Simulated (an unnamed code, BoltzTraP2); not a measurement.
# Band extrema and thermoelectric coefficients of SrCl2

Wanted: the gap, valleys, effective masses and constant-relaxation-time transport of SrCl2.

Calculated with the unnamed code; DFT LDA, scalar-relativistic, plane waves, PAW.

Report form: the programs' logs are mostly left out.

### 1. Starting point

The structure is cubic, space group Fm-3m (No. 225). The conventional cell has a = 6.977 Å, b = 6.977 Å, c = 6.977 Å, α = 90.00°, β = 90.00°, γ = 90.00°. Nearest to Sr lie 8 Cl at 3.02 Å. Nearest to Cl lie 4 Sr at 3.02 Å. Farther neighbours and most contacts between anions are not listed.

### 2. A first look on a coarse mesh

A coarse mesh with broad smearing shows cheaply whether there is a gap and how far the cell is from rest. The later settings follow from it.

input.yaml reads:

```yaml
crystal:
  lattice:
    - [0.0, 3.48835, 3.48835]
    - [3.48835, 0.0, 3.48835]
    - [3.48835, 3.48835, 0.0]
  atoms:
    - { symbol: Sr, position: [0.0, 0.0, 0.0] }
    - { symbol: Cl, position: [0.25, 0.25, 0.25] }
    - { symbol: Cl, position: [0.75, 0.75, 0.75] }
kpoints:
  mp_grid: { grid: [4, 4, 4] }
hamiltonian:
  xc: lda
scf:
  occupations: { method: gaussian, width: 0.1 }
output:
  forces: true
  stress: true
  eigenvalues: true
```

Run with:

```console
$ dft run input.yaml --threads 2 --pin off --max-ram 5120MiB --backend cpu --events-out ev --progress --plain --runs-dir out
```

Wall time 0.92 s (2 threads of Arm Neoverse N1, shared host); peak memory 0.28 GiB.

A gap read on the k-mesh alone can miss the band edges.

Numbers from this step:

* free energy: -5540.0345 eV
* pressure: -2.847 GPa
* energy per atom: -1846.6782 eV
* volume per atom: 28.30 Å³
* VBM k: 0, -0.5, -0.5
* CBM k: 0, 0, 0
* gap on the ground-state mesh: 4.880 eV
* direct gap on the ground-state mesh: 5.156 eV

The cell starts stretched (-2.8 GPa), and the mesh shows a gap of 4.88 eV.

### 3. Relaxing the structure

Band edges move by tens of meV for each per cent of volume, so cell and ions are relaxed before anything is read from the bands.

input.yaml, the sections that differ from step 2:

```yaml
kpoints:
  mp_grid: { grid: [6, 6, 6] }
scf:
  occupations: { method: gaussian, width: 0.02 }
output:
  forces: true
  stress: true
  eigenvalues: true
  write_density: true
  write_potential: true
  elf: true
  volumetric_format: npy
relax:
  adjacent_minimum: "off"
  f_tol: 0.005
  max_steps: 80
  cell: { stress_tol: 0.05 }
# crystal, hamiltonian: as in step 2
```

Elapsed: 4.8 s, on 2 threads; peak memory 0.32 GiB.

The steps of the relaxation:

```
step  energy less that of the first step (eV)  largest force component (eV/Å)  pressure (GPa)  volume (Å³)
   1                                   0.0000                          0.0000           -2.85        84.90
   2                                  -0.0601                          0.0000            0.03        78.57
  3*                                  -0.0599                          0.0000            0.03        78.57
```

Relaxation steps marked * repeat the geometry before them on a plane-wave basis chosen anew for their cell, so energy and pressure can jump there.

The run keeps the 48 symmetry operations that it works with, so distortions that break them were not tested.

```
conventional cell, symmetrised  before  after  change
                         a (Å)   6.977  6.799  -2.5 %
                         b (Å)   6.977  6.799  -2.5 %
                         c (Å)   6.977  6.799  -2.5 %
              volume (Å³/atom)   28.30  26.19  -7.5 %
```

The relaxed structure:

```
Sr Cl
1.0
     0.00000    3.39942    3.39942
     3.39942    0.00000    3.39942
     3.39942    3.39942    0.00000
Sr Cl
1 2
Direct
  0.00000 0.00000 0.00000
  0.25000 0.25000 0.25000
  0.75000 0.75000 0.75000
```

This step gave:

```
free energy                         : -5540.0945 eV
pressure                            : 0.02573 GPa
energy per atom                     : -1846.6982 eV
volume per atom                     : 26.19 Å³
CBM k                               : 0, -0.5, -0.5
gap on the ground-state mesh        : 5.100 eV
direct gap on the ground-state mesh : 5.100 eV
```

Electrostatic potential energy in the ac plane of a cell with a along [110], b along [-110] and c along [001] of the cube at fractional y = 0.000, with atoms of Sr and Cl within 0.2 Å of it. With pseudopotentials it is smooth inside the atoms' cores, unlike the true potential.

Ten even steps from '0' (-86 eV) to '9' (10 eV), each cell a mean:
```
016899999986100389999999830
258999999998523789999999873
789998778999878899976799988
999986446899999999754579999
999985335899999999643469999
999986446899999999744579999
999998778999999999976799999
999999999999999999999999999
999999999999999999999999999
999999999999999999999999999
999999999999999999999999999
999999889999999999988899999
999997557999999999865689999
999985335899999999743479999
999985335899999999743479999
899997557999988999865689998
678999889998766899988899986
037999999997301589999999851
006899999985000289999999720
```
Columns run along a (9.6 Å; values clipped at the 3rd and 97th percentile), rows up along c (6.8 Å), edges of the conventional cell, whose origin can differ from the input's. Atoms in or near the plane, at fractional coordinates: Sr at (0.00, 0.00), Sr at (0.50, 0.00), Cl at (0.25, 0.25), Cl at (0.75, 0.25), Cl at (0.25, 0.75), Cl at (0.75, 0.75).

Valence density in the ac plane of a cell with a along [110], b along [-110] and c along [001] of the cube at fractional y = 0.000, with atoms of Sr and Cl within 0.2 Å of it. It is the smooth field of the valence electrons, not physical close to the nuclei.

Values in e/Å³, 10 rows by 16 columns, each cell a mean:
```
2.2 0.9 0.1 0.2 0.2 0.1 0.5 2.1 2.2 0.9 0.1 0.2 0.2 0.1 0.5 2.1
0.4 0.2 0.4 1.2 1.4 0.6 0.2 0.3 0.4 0.2 0.4 1.2 1.4 0.6 0.2 0.3
0.0 0.1 0.6 1.4 1.1 1.0 0.1 0.0 0.0 0.1 0.6 1.4 1.1 1.0 0.1 0.0
0.0 0.0 0.2 0.9 1.1 0.4 0.1 0.0 0.0 0.0 0.2 0.9 1.1 0.4 0.1 0.0
0.0 0.0 0.0 0.1 0.1 0.1 0.0 0.0 0.0 0.0 0.0 0.1 0.1 0.1 0.0 0.0
0.0 0.0 0.1 0.2 0.2 0.1 0.0 0.0 0.0 0.0 0.1 0.2 0.2 0.1 0.0 0.0
0.0 0.1 0.4 1.2 1.3 0.6 0.1 0.0 0.0 0.1 0.4 1.2 1.3 0.6 0.1 0.0
0.0 0.1 0.6 1.4 1.1 1.0 0.2 0.0 0.0 0.1 0.6 1.4 1.1 1.0 0.2 0.0
0.8 0.3 0.3 0.9 1.1 0.4 0.2 0.7 0.8 0.3 0.3 0.9 1.1 0.4 0.2 0.7
2.3 1.1 0.1 0.1 0.1 0.1 0.6 2.3 2.3 1.1 0.1 0.1 0.1 0.1 0.6 2.3
```
Columns run along a (9.6 Å), rows up along c (6.8 Å), edges of the conventional cell, whose origin can differ from the input's. Atoms in or near the plane, at fractional coordinates: Sr at (0.00, 0.00), Sr at (0.50, 0.00), Cl at (0.25, 0.25), Cl at (0.75, 0.25), Cl at (0.25, 0.75), Cl at (0.75, 0.75).

ELF in the ac plane of a cell with a along [110], b along [-110] and c along [001] of the cube at fractional y = 0.000, with atoms of Sr and Cl within 0.2 Å of it. It is the smooth field of the valence electrons, not physical close to the nuclei.

Ten even steps from '_' (0.00) to '@' (0.87), each cell a mean:
```
==%%%%--__::----::..--%%%%==**@@**....::--::....**@@**
@@@@**..--##%%%%##--::**@@@@@@%%--..++%%%%%%++::==%%@@
##++::::##@@@@@@@@##::::**####--..++@@@@@@@@@@++::==##
......++@@@@%%##@@@@++........__--%%@@@@##%%@@%%--__..
____::##@@@@++++@@@@##::________++@@@@##==##@@%%==____
____::##@@@@####@@@@##::______..++%%@@%%##%%@@%%==..__
____::++%%@@@@@@@@%%++..________--##@@@@@@@@@@##--____
____..--**##%%%%##++--__________::==##%%%%%%##==..____
________..::----::..______________..::----::::..______
____________......____________________......__________
______..--++****++--..____________::==++**++==::..____
____..==##@@@@@@@@##==..________::**%%@@@@@@%%**::____
____::**@@@@@@@@@@@@**::______..==%%@@@@@@@@@@%%==..__
____::##@@@@****@@@@##::______..++%%@@##++##@@%%++..__
____::**@@@@****@@@@**..________==%%@@##++%%@@%%==____
==--..==%%@@@@@@@@@@==..::====..::##@@@@@@@@@@##::..==
@@%%==::**@@@@@@@@++..==%%@@%%**::--##@@@@@@%%--::**@@
##@@##::::==****==..::%%@@##%%@@++..--++**++--..++@@%%
..##@@==____....____==@@##..==@@##..__......__..##@@==
```
Columns run along a (9.6 Å), rows up along c (6.8 Å), edges of the conventional cell, whose origin can differ from the input's. Atoms in or near the plane, at fractional coordinates: Sr at (0.00, 0.00), Sr at (0.50, 0.00), Cl at (0.25, 0.25), Cl at (0.75, 0.25), Cl at (0.25, 0.75), Cl at (0.75, 0.75).

### 4. Tighter thresholds

The runs that follow take small differences, which need a base closer to rest than an ordinary relaxation gives.

input.yaml reads:

```yaml
crystal:
  lattice:
    - [0.0, 3.3994186939, 3.3994186939]
    - [3.3994186939, 0.0, 3.3994186939]
    - [3.3994186939, 3.3994186939, 0.0]
  atoms:
    - { symbol: Sr, position: [0.0, 0.0, 0.0] }
    - { symbol: Cl, position: [0.25, 0.25, 0.25] }
    - { symbol: Cl, position: [0.75, 0.75, 0.75] }
kpoints:
  mp_grid: { grid: [6, 6, 6] }
hamiltonian:
  xc: lda
scf:
  occupations: { method: fixed }
output:
  forces: true
  stress: true
  eigenvalues: true
relax:
  adjacent_minimum: "off"
  f_tol: 0.001
  max_steps: 60
  cell: { stress_tol: 0.01 }
```

It took 4.1 s on 2 threads; peak memory 0.3 GiB.

Little changed from the start: no atom moved by 0.005 Å and no cell edge by 0.1 %.

Numbers from this step:

- pressure: -0.003666 GPa
- volume per atom: 26.21 Å³
- gap on the ground-state mesh: 5.101 eV
- direct gap on the ground-state mesh: 5.101 eV

### 5. Bands over the whole zone

A mesh of 14×14×14 points at fixed density shows where the extrema lie and feeds the interpolation.

input.yaml reads:

```yaml
crystal:
  lattice:
    - [0.0, 3.4001734413, 3.4001734413]
    - [3.4001734413, 0.0, 3.4001734413]
    - [3.4001734413, 3.4001734413, 0.0]
  atoms:
    - { symbol: Sr, position: [0.0, 0.0, 0.0] }
    - { symbol: Cl, position: [0.25, 0.25, 0.25] }
    - { symbol: Cl, position: [0.75, 0.75, 0.75] }
kpoints:
  mp_grid: { grid: [6, 6, 6] }
  band_path:
    path:
      - [[0.0, 0.0, 0.0], [0.5, 0.0, 0.5], [0.625, 0.25, 0.625]]
      - [[0.375, 0.375, 0.75], [0.0, 0.0, 0.0], [0.5, 0.5, 0.5], [0.5, 0.25, 0.75], [0.5, 0.0, 0.5]]
    npoints: 8
hamiltonian:
  xc: lda
scf:
  occupations: { method: gaussian, width: 0.01 }
  n_extra_bands: 9
output:
  eigenvalues: true
  boltztrap: { nscf_kmesh: [14, 14, 14] }
checkpoint:
  read: start.run
  write: ck
  compress: false
  write_wavefunctions: false
  write_every: 100000
```

Elapsed: 8 s, on 2 threads; peak memory 0.32 GiB.

Electronic bands along the path, in eV, zero at the Fermi level of the run; v1 is the highest filled band, c1 the lowest empty one:

```
    point     v4     v3     v2     v1    c1    c2    c3    c4
        Γ  -5.02  -2.93  -2.93  -2.93  2.62  3.23  3.23  6.21
  halfway  -4.55  -3.95  -2.92  -2.92  3.22  3.86  4.10  5.50
        X  -4.66  -3.03  -3.03  -2.55  2.55  4.47  5.01  5.52
  halfway  -4.61  -3.13  -3.06  -2.58  2.71  4.49  4.91  5.21
        U  -4.49  -3.40  -3.16  -2.68  3.06  4.54  4.68  5.06
jump to K  -4.49  -3.40  -3.16  -2.68  3.06  4.54  4.68  5.06
  halfway  -4.20  -4.08  -3.66  -2.88  3.53  3.90  4.00  5.56
        Γ  -5.02  -2.93  -2.93  -2.93  2.62  3.23  3.23  6.21
  halfway  -4.57  -3.61  -3.29  -3.29  3.70  3.70  3.76  5.14
        L  -4.25  -4.07  -3.73  -3.73  3.96  3.96  4.96  5.04
  halfway  -4.17  -3.85  -3.20  -3.16  3.47  4.20  4.87  5.17
        W  -3.93  -3.93  -2.92  -2.67  3.37  4.28  4.64  4.64
  halfway  -4.46  -3.32  -2.98  -2.60  2.87  4.50  4.77  5.01
        X  -4.66  -3.03  -3.03  -2.55  2.55  4.47  5.01  5.52
```

The path shows a direct gap of 5.10 eV (valence top at X, conduction bottom at X).

### 6. Effective masses

Central differences along 13 directions give the curvature at each extremum. Two step lengths are used, which the caption names.

input.yaml, the sections that differ from step 5:

```yaml
kpoints:
  mp_grid: { grid: [6, 6, 6] }
output:
  eigenvalues: true
  eigenstates:
    kpoints:
      - [0.0, -0.5, -0.5]
      - [0.0, -0.495670765, -0.495670765]
      - [0.004329235, -0.5, -0.495670765]
      - [0.004329235, -0.495670765, -0.5]
      - [0.003061232, -0.496938768, -0.493877537]
      - [-0.003061232, -0.496938768, -0.5]
      - [0.003061232, -0.493877537, -0.496938768]
      - [-0.003061232, -0.5, -0.496938768]
      [... 151 more points cut here ...]
# crystal, hamiltonian, scf, checkpoint: as in step 5
```

It took 9.9 s on 2 threads; peak memory 0.36 GiB.

This step gave:

```yaml
gap: 5.101 eV
least_direct_gap_at_the_extrema: 5.101 eV
```

Principal masses from central differences at 0.008 and 0.03 1/Å; none where several bands meet, where no mass tensor could be fitted or where the gap at the point is too small for a parabola. Band extrema:

```
      band  point  k1    k2    k3  valleys in the zone  degeneracy  E - E_VBM (eV)  direct gap there (eV)  m1 (m_e)  m2 (m_e)  m3 (m_e)  DOS mass of one valley (m_e)  conductivity mass (m_e)  non-parabolicity (1/eV)
conduction      X   0  -0.5  -0.5                    3           1           5.101                  5.101     0.594     0.594     0.916                         0.686                    0.673                        -
conduction      Γ   0     0     0                    1           1           5.173                   5.55     0.363     0.363     0.363                         0.363                    0.363                        -
   valence      X   0  -0.5  -0.5                    3           1               0                  5.101     0.382      3.47      3.47                          1.66                     0.94                        -
```

Cartesian directions of the cell. Directional masses, by row:

```
      band  point  branch from the edge  offset from the edge (eV)  m along 100 (m_e)  m along 010 (m_e)  m along 001 (m_e)  m along 110 (m_e)  m along 101 (m_e)  m along 011 (m_e)  m along 111 (m_e)
conduction      X                     1                          0              0.914              0.594              0.594              0.721              0.721              0.594              0.673
conduction      Γ                     1                          0              0.363              0.363              0.363              0.363              0.363              0.363              0.363
   valence      X                     1                          0              0.382               3.47               3.47              0.689              0.689               3.46               0.94
```

Band alignment, in eV, zero at the valence-band maximum:

```
              energy (eV)
conduction X         5.10
conduction Γ         5.17
   valence X         0.00
```

The refined gap is 5.101 eV, within a few meV of the value on the ground-state mesh.

(Part 1 of 3 ends here.)

[Launcher and loader lines and one remark on files are left out of these logs.]

[Logs are printed without paths, hosts, clocks, repeated set-up lines and the standing remarks that a program may print on its own settings, such as how far it seeks lower states.]

[Hosts, paths, dates, database ids (printed as entryN), source tags and the programs' standing remarks are cut or masked in the printed files.]
